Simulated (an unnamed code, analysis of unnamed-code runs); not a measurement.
Computed results, one entry a study.

### Migration in Be2C (Fm-3m): V_Be hop (3.1 Å), charge −1

The cell holds 47 atoms: 31 Be and 16 C. Cell: a = 7.497 Å, b = 7.497 Å, c = 7.497 Å, α = 109.5°, β = 109.5°, γ = 109.5°. It derives from Be2C (space group Fm-3m). Nearest the centre at fractional (0.125, 0.375, 0.250): C38 at 1.14 Å, Be18 at 1.42 Å, Be21 at 1.42 Å, Be2 at 1.53 Å, C34 at 2.41 Å, C37 at 2.41 Å, C45 at 2.50 Å, C32 at 2.50 Å. The cell carries charge −1.

* method: plane-wave PAW DFT, PBE; relaxation of all atoms of a defect supercell at fixed charge in a uniform background (and 2 further levels or steps)
* program: unnamed code
* settings of one run: cutoff 420 eV, 1×1×1 k-mesh, hop length ideal 3.06064 Å
* cost: 5 runs, 4.9 min in all on 4 threads of Arm Neoverse V1, shared host (the runs of this entry)
* notes: The cell carries charge −1 in a uniform background. The run is spin-polarised, with a total moment of 1.00 μB a cell (absolute 1.18). One k-point samples the zone, so gaps and level spacings can miss the band edges. Limits: sampling at the zone centre alone can move energies of charged and open-shell states by tenths of an eV or more in cells of this size; periodic copies of the defect are only 7.5 Å apart; PBE makes the gap too small and tends to spread out bound carriers.
* barrier forward: 2.90 eV
* barrier backward: 2.90 eV
* end less start: 0.00 eV
* hop length: 3.01 Å
* band iterations, as the log counts them: 10

The top of the band lies 2.90 eV above the start and 2.90 eV above the end, which are alike in energy and neighbours. With an assumed prefactor of 1e13 per second it gives one hop a second along this one path at about 1120 K; whether such hops link up through the crystal wasn't checked.

### Migration in Be2C (Fm-3m): V_Be hop (3.1 Å), charge −2

The cell holds 47 atoms: 31 Be and 16 C. Cell: a = 7.497 Å, b = 7.497 Å, c = 7.497 Å, α = 109.5°, β = 109.5°, γ = 109.5°. It derives from Be2C (space group Fm-3m). Nearest the centre at fractional (0.125, 0.375, 0.250): C38 at 1.15 Å, Be18 at 1.42 Å, Be21 at 1.43 Å, Be2 at 1.52 Å, C34 at 2.40 Å, C37 at 2.40 Å, C45 at 2.50 Å, C32 at 2.50 Å. The cell carries charge −2.

| Quantity | Value |
| --- | --- |
| method | plane-wave PAW DFT, PBE; relaxation of all atoms of a defect supercell at fixed charge in a uniform background (and 1 further level or step) |
| program | unnamed code |
| settings of one run | cutoff 420 eV, 1×1×1 k-mesh, hop length ideal 3.06064 Å |
| cost | 5 runs, 1.8 min in all on 4 threads of Arm Neoverse V1, shared host (the runs of this entry) |
| notes | The cell carries charge −2 in a uniform background. One k-point samples the zone, so gaps and level spacings can miss the band edges. |
| barrier forward | 2.94 eV |
| barrier backward | 2.94 eV |
| end less start | 0.00 eV |
| hop length | 3.01 Å |
| band iterations, as the log counts them | 10 |

The top of the band lies 2.94 eV above the start and 2.94 eV above the end, which are alike in energy and neighbours. With an assumed prefactor of 1e13 per second it gives one hop a second along this one path at about 1140 K; whether such hops link up through the crystal wasn't checked.

**Migration in Be2C (Fm-3m): V_Be hop (3.1 Å), charge 0**

The cell holds 47 atoms: 31 Be and 16 C. Its edges and angles: a = 7.497 Å, b = 7.497 Å, c = 7.497 Å, α = 109.5°, β = 109.5°, γ = 109.5°. It derives from Be2C (space group Fm-3m). Nearest the centre at fractional (0.125, 0.375, 0.250): C38 at 1.14 Å, Be18 at 1.44 Å, Be21 at 1.45 Å, Be2 at 1.49 Å, C34 at 2.40 Å, C37 at 2.40 Å, Be28 at 2.48 Å, C45 at 2.50 Å.

| Item | Value |
| --- | --- |
| method | plane-wave PAW DFT, PBE; relaxation of all atoms of a defect supercell (and 2 further levels or steps) |
| program | unnamed code |
| settings of one run | cutoff 420 eV, 1×1×1 k-mesh, smearing width 0.01 eV, hop length ideal 3.06064 Å |
| cost | 6 runs, 1.9 min in all on 4 threads of Arm Neoverse V1, shared host (the runs of this entry) |
| notes | One k-point samples the zone, so gaps and level spacings can miss the band edges. |
| barrier forward | 2.87 eV |
| barrier backward | 2.87 eV |
| end less start | 0.00 eV |
| hop length | 3.01 Å |
| band iterations, as the log counts them | 13 |

The top of the band lies 2.87 eV above the start and 2.87 eV above the end, which are alike in energy and neighbours. With an assumed prefactor of 1e13 per second it gives one hop a second along this one path at about 1110 K; whether such hops link up through the crystal wasn't checked.

[Hosts, paths, dates, database ids (printed as entryN), source tags and the programs' standing remarks are cut or masked in the printed files.]
